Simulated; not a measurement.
## EuZnGe: which magnetic order is lowest

Does EuZnGe prefer parallel or opposed moments?

Method: PBE with U = 6 eV on Eu f; plane-wave spin-polarised DFT, collinear, default PAW files, self-consistent single point.

Most raw output is cut from this account.

In doubt: couplings from runs with rigid moments are approximate, which bears on exchange couplings and what follows from them.

## 1. The starting structure

It takes space group P6_3/mmc (No. 194, hexagonal). The conventional cell has a = 4.280 Å, b = 4.280 Å, c = 8.662 Å, α = 90.00°, β = 90.00°, γ = 120.00°. Nearest to Eu lie 6 Zn at 3.29 Å and 6 Ge at 3.29 Å. Nearest to Zn lie 3 Ge at 2.47 Å and 6 Eu at 3.29 Å. Nearest to Ge lie 3 Zn at 2.47 Å and 6 Eu at 3.29 Å. Farther neighbours are not listed.

## 2. Order 1, typed as ferro ++

The density is converged from the given moments; the state reached depends on that start.

All moments start parallel, the simplest order.

input.yaml

```yaml
crystal:
  lattice:
    - [4.2801082499, 0.0, 0.0]
    - [-2.140054125, 3.7066824754, 0.0]
    - [0.0, 0.0, 8.66232078]
  atoms:
    - { symbol: Eu, position: [0.0, 0.0, 0.5], spin: 7.0 }
    - { symbol: Eu, position: [0.0, 0.0, 0.0], spin: 7.0 }
    - { symbol: Zn, position: [0.66666667, 0.33333333, 0.75] }
    - { symbol: Zn, position: [0.33333333, 0.66666667, 0.25] }
    - { symbol: Ge, position: [0.66666667, 0.33333333, 0.25] }
    - { symbol: Ge, position: [0.33333333, 0.66666667, 0.75] }
magnetization:
  spin_polarized: true
kpoints:
  mp_grid: { grid: [10, 10, 6] }
hamiltonian:
  xc: pbe
  hubbard: { sites: [{ species: Eu, l: f, u_eff: 6.0 }] }
scf:
  occupations: { method: fermi_dirac, width: 0.1 }
  lower_state_search: "off"
checkpoint:
  write: ground.run
  compress: false
  write_wavefunctions: false
  write_every: 100000
```

On the command line:

```
$ dft run input.yaml --threads 4 --pin off --max-ram 8192MiB --backend cpu --events-out ev --progress --plain --runs-dir out
```

Wall time 48 s (4 threads of Arm Neoverse N1, shared host); peak memory 1.1 GiB.

Site moment by atom:

```csv
atom,site moment (μB)
Eu1,6.92
Eu2,6.92
Zn3,0.00
Zn4,0.00
Ge5,-0.04
Ge6,-0.04
```

The run ends ferromagnetic, with moments up to 6.92 μB.

## 3. Start 2: antiferro +−

Now an order with opposed moments, at the same cutoff and smearing.

input.yaml, as its differences from that of step 2:

```diff
@@ -7,3 +7,3 @@
     - { symbol: Eu, position: [0.0, 0.0, 0.5], spin: 7.0 }
-    - { symbol: Eu, position: [0.0, 0.0, 0.0], spin: 7.0 }
+    - { symbol: Eu, position: [0.0, 0.0, 0.0], spin: -7.0 }
     - { symbol: Zn, position: [0.66666667, 0.33333333, 0.75] }
```

Run time: 59 s. Hardware: 4 threads; peak memory 1.3 GiB.

Site moment by atom:

```csv
atom,site moment (μB)
Eu1,6.93
Eu2,-6.93
Zn3,0.00
Zn4,0.00
Ge5,0.00
Ge6,0.00
```

The run ends antiferromagnetic, with moments up to 6.93 μB, 1.18 meV an atom above the first run in free energy.

## 4. Order 3, typed as antiferro q=(0,1/2,0) +−+−

Wavevectors q are in fractions of the reciprocal vectors of the first cell as typed.

The cell is doubled to 12 atoms to hold this order.

input.yaml, the sections that differ from step 3:

```yaml
crystal:
  lattice:
    - [4.2801082499, 0.0, 0.0]
    - [-4.28010825, 7.4133649508, 0.0]
    - [0.0, 0.0, 8.66232078]
  atoms:
    - { symbol: Eu, position: [0.0, 0.0, 0.5], spin: 7.0 }
    - { symbol: Eu, position: [0.0, 0.5, 0.5], spin: -7.0 }
    - { symbol: Eu, position: [0.0, 0.0, 0.0], spin: 7.0 }
    - { symbol: Eu, position: [0.0, 0.5, 0.0], spin: -7.0 }
    - { symbol: Zn, position: [0.66666667, 0.166666665, 0.75] }
    - { symbol: Zn, position: [0.66666667, 0.666666665, 0.75] }
    - { symbol: Zn, position: [0.33333333, 0.333333335, 0.25] }
    - { symbol: Zn, position: [0.33333333, 0.833333335, 0.25] }
    - { symbol: Ge, position: [0.66666667, 0.166666665, 0.25] }
    - { symbol: Ge, position: [0.66666667, 0.666666665, 0.25] }
    - { symbol: Ge, position: [0.33333333, 0.333333335, 0.75] }
    - { symbol: Ge, position: [0.33333333, 0.833333335, 0.75] }
kpoints:
  mp_grid: { grid: [10, 5, 6] }
# magnetization, hamiltonian, scf, checkpoint: as in step 3
```

The job ended after 2.1 min (4 threads; peak memory 3.7 GiB).

Site moment by atom:

```csv
atom,site moment (μB)
Eu1,6.93
Eu2,-6.93
Eu3,6.93
Eu4,-6.93
Zn5,0.01
Zn6,-0.01
Zn7,-0.01
Zn8,0.01
Ge9,-0.01
Ge10,0.01
Ge11,0.01
Ge12,-0.01
```

The run ends antiferromagnetic, with moments up to 6.93 μB, 1.11 meV an atom above the first run in free energy.

## 5. Order 4, typed as antiferro q=(0,0,1/2) +−+−

A self-consistent run from these starting moments shows which magnetic state they lead to.

This order needs a doubled cell of 12 atoms.

This run holds the same structure in another cell (b 8.560 → 4.280 Å, c 8.662 → 17.325 Å).

input.yaml, the sections that differ from step 4:

```yaml
crystal:
  lattice:
    - [4.2801082499, 0.0, 0.0]
    - [-2.140054125, 3.7066824754, 0.0]
    - [0.0, 0.0, 17.32464156]
  atoms:
    - { symbol: Eu, position: [0.0, 0.0, 0.25], spin: 7.0 }
    - { symbol: Eu, position: [0.0, 0.0, 0.75], spin: -7.0 }
    - { symbol: Eu, position: [0.0, 0.0, 0.0], spin: 7.0 }
    - { symbol: Eu, position: [0.0, 0.0, 0.5], spin: -7.0 }
    - { symbol: Zn, position: [0.66666667, 0.33333333, 0.375] }
    - { symbol: Zn, position: [0.66666667, 0.33333333, 0.875] }
    - { symbol: Zn, position: [0.33333333, 0.66666667, 0.125] }
    - { symbol: Zn, position: [0.33333333, 0.66666667, 0.625] }
    - { symbol: Ge, position: [0.66666667, 0.33333333, 0.125] }
    - { symbol: Ge, position: [0.66666667, 0.33333333, 0.625] }
    - { symbol: Ge, position: [0.33333333, 0.66666667, 0.375] }
    - { symbol: Ge, position: [0.33333333, 0.66666667, 0.875] }
kpoints:
  mp_grid: { grid: [10, 10, 3] }
# magnetization, hamiltonian, scf, checkpoint: as in step 4
```

The job ended after 99 s (4 threads; peak memory 1.9 GiB).

The run ends antiferromagnetic, with moments up to 6.93 μB, 0.412 meV an atom above the first run in free energy.

## 6. Order 5, typed as antiferro q=(0,1/2,0) +−−+

This order needs a doubled cell of 12 atoms.

input.yaml, the sections that differ from step 5:

```yaml
crystal:
  lattice:
    - [4.2801082499, 0.0, 0.0]
    - [-4.28010825, 7.4133649508, 0.0]
    - [0.0, 0.0, 8.66232078]
  atoms:
    - { symbol: Eu, position: [0.0, 0.0, 0.5], spin: 7.0 }
    - { symbol: Eu, position: [0.0, 0.5, 0.5], spin: -7.0 }
    - { symbol: Eu, position: [0.0, 0.0, 0.0], spin: -7.0 }
    - { symbol: Eu, position: [0.0, 0.5, 0.0], spin: 7.0 }
    - { symbol: Zn, position: [0.66666667, 0.166666665, 0.75] }
    - { symbol: Zn, position: [0.66666667, 0.666666665, 0.75] }
    - { symbol: Zn, position: [0.33333333, 0.333333335, 0.25] }
    - { symbol: Zn, position: [0.33333333, 0.833333335, 0.25] }
    - { symbol: Ge, position: [0.66666667, 0.166666665, 0.25] }
    - { symbol: Ge, position: [0.66666667, 0.666666665, 0.25] }
    - { symbol: Ge, position: [0.33333333, 0.333333335, 0.75] }
    - { symbol: Ge, position: [0.33333333, 0.833333335, 0.75] }
kpoints:
  mp_grid: { grid: [10, 5, 6] }
# magnetization, hamiltonian, scf, checkpoint: as in step 5
```

Run time: 2.2 min. Hardware: 4 threads; peak memory 3.7 GiB.

The run ends antiferromagnetic, with moments up to 6.92 μB, 1.78 meV an atom above the first run in free energy.

## 7. Run 6 (antiferro q=(0,1/2,1/2) +−+−)

The cell is doubled to 12 atoms to hold this order.

This run holds the same structure in another cell (c 8.662 → 9.662 Å, α 90.0 → 63.7°, β 90.0 → 102.8°).

input.yaml, the sections that differ from step 6:

```yaml
crystal:
  lattice:
    - [4.2801082499, 0.0, 0.0]
    - [-4.28010825, 7.4133649508, 0.0]
    - [-2.140054125, 3.7066824754, 8.66232078]
  atoms:
    - { symbol: Eu, position: [0.0, 0.75, 0.5], spin: 7.0 }
    - { symbol: Eu, position: [0.0, 0.25, 0.5], spin: -7.0 }
    - { symbol: Eu, position: [0.0, 0.0, 0.0], spin: 7.0 }
    - { symbol: Eu, position: [0.0, 0.5, 0.0], spin: -7.0 }
    - { symbol: Zn, position: [0.66666667, 0.791666665, 0.75] }
    - { symbol: Zn, position: [0.66666667, 0.291666665, 0.75] }
    - { symbol: Zn, position: [0.33333333, 0.208333335, 0.25] }
    - { symbol: Zn, position: [0.33333333, 0.708333335, 0.25] }
    - { symbol: Ge, position: [0.66666667, 0.041666665, 0.25] }
    - { symbol: Ge, position: [0.66666667, 0.541666665, 0.25] }
    - { symbol: Ge, position: [0.33333333, 0.958333335, 0.75] }
    - { symbol: Ge, position: [0.33333333, 0.458333335, 0.75] }
kpoints:
  mp_grid: { grid: [10, 10, 10] }
# magnetization, hamiltonian, scf, checkpoint: as in step 6
```

The job ended after 7.7 min (4 threads; peak memory 6.6 GiB).

Residual by cycle:

cycle, log10 residual and a bar from the least value:
```
        1        1.2 ##############################
        2        0.7 ############################
        3        0.1 ##########################
        5       -1.5 ####################
        6       -1.6 ###################
        7       -2.1 #################
        8       -2.2 #################
        9       -3.5 ############
       10       -4.1 ##########
       12       -5.3 ######
       13       -6.2 ##
       14       -6.8
```

The run was cut off at its time limit.

After 14 cycles the residual stands at 1.7e-7.

## 8. Energies of the orders

Lowest of the starts tried; no proof of the ground state. Ranking, by row:

```csv
typed order,final state,order kept,energy over the lowest (meV an atom),energy (meV a magnetic atom),largest moment (μB),net moment (μB a cell),atoms
ferro ++,ferromagnetic,yes,0,0,6.924,14.14,6
"antiferro q=(0,0,1/2) +-+-",antiferromagnetic,yes,0.412,1.236,6.931,0,12
"antiferro q=(0,1/2,0) +-+-",antiferromagnetic,yes,1.111,3.332,6.928,0,12
antiferro +-,antiferromagnetic,yes,1.181,3.542,6.932,0,6
"antiferro q=(0,1/2,0) +--+",antiferromagnetic,yes,1.78,5.341,6.923,0,12
```

## 9. Check by the couplings

Couplings from a run on the lowest state (rigid moments), the nearest shells, then any above a tenth of the largest J:

```csv
pair,distance (Å),mean J (meV),range within the shell (meV)
Eu–Eu,4.28,0.296,0
Eu–Eu,4.33,0.374,0
Eu–Eu,6.09,-0.0340,0
Eu–Eu,7.41,-0.0256,0
Eu–Eu,8.56,0.0121,0
Eu–Eu,8.59,0.0687,0
Eu–Eu,8.66,0.0233,0
Eu–Eu,9.59,0.00550,0
```

With E = −Σ J e·e over ordered pairs, summed pair by pair out to 11.32 Å, the orders cost (meV a magnetic atom):

```csv
typed order,self-consistent,from the couplings
ferro ++,0.0,0.0
"antiferro q=(0,0,1/2) +-+-",1.2,1.2
"antiferro q=(0,1/2,0) +-+-",3.3,2.7
antiferro +-,3.5,2.5
"antiferro q=(0,1/2,0) +--+",5.3,4.1
```

## 10. Summary of results

- lowest state found: ferromagnetic (typed ferro ++)
- largest site moment in that state: 6.92 μB
- net moment a cell in that state: 14.1 μB
- next state: antiferromagnetic, 1.24 meV a magnetic atom higher

In words: Of the runs that finished, the ferromagnetic state from the start «ferro ++» lies lowest, with moments up to 6.92 μB, 1.2 meV a magnetic atom below the next, an antiferromagnetic state. The two lowest states lie so close that the mesh, the functional or spin–orbit coupling could swap them. The moments on Eu change by no more than 1 % between the orders, so they keep their size. The couplings rank the orders otherwise than the self-consistent runs; why was not tested. Not in the ranking, since the run did not finish: «antiferro q=(0,1/2,1/2) +−+−». These are free energies at a smearing of 0.1 eV; extrapolated to zero width the step to the next state is 0.809 meV a magnetic atom.

**Limits.** Only free energies at a smearing of 0.1 eV are compared; with states at the Fermi level the differences shift at zero width. Only 5 distinct end states were reached, which is no proof of the ground state: further patterns and wavevectors are not in the ranking. The cell is a computed entry of a database, at its computed volume; whether it is the phase that this substance takes at low temperature was not checked, so the results belong to this structure alone. The program's own search for lower states was off in the run that this rests on. The 4f shell is half filled, so it carries no orbital moment to first order.

[Logs and program files are shortened in this print: banners, set-up blocks, solver, clock and traceback lines can be left out without a mark of their own.]

[Logs are printed without paths, hosts, clocks, repeated set-up lines and the standing remarks that a program may print on its own settings, such as how far it seeks lower states.]

[Hosts, paths, dates, database ids (printed as entryN), source tags and the programs' standing remarks are cut or masked in the printed files.]

[Where a cell is said to come from a database of computed structures, the database is the Materials Project.]
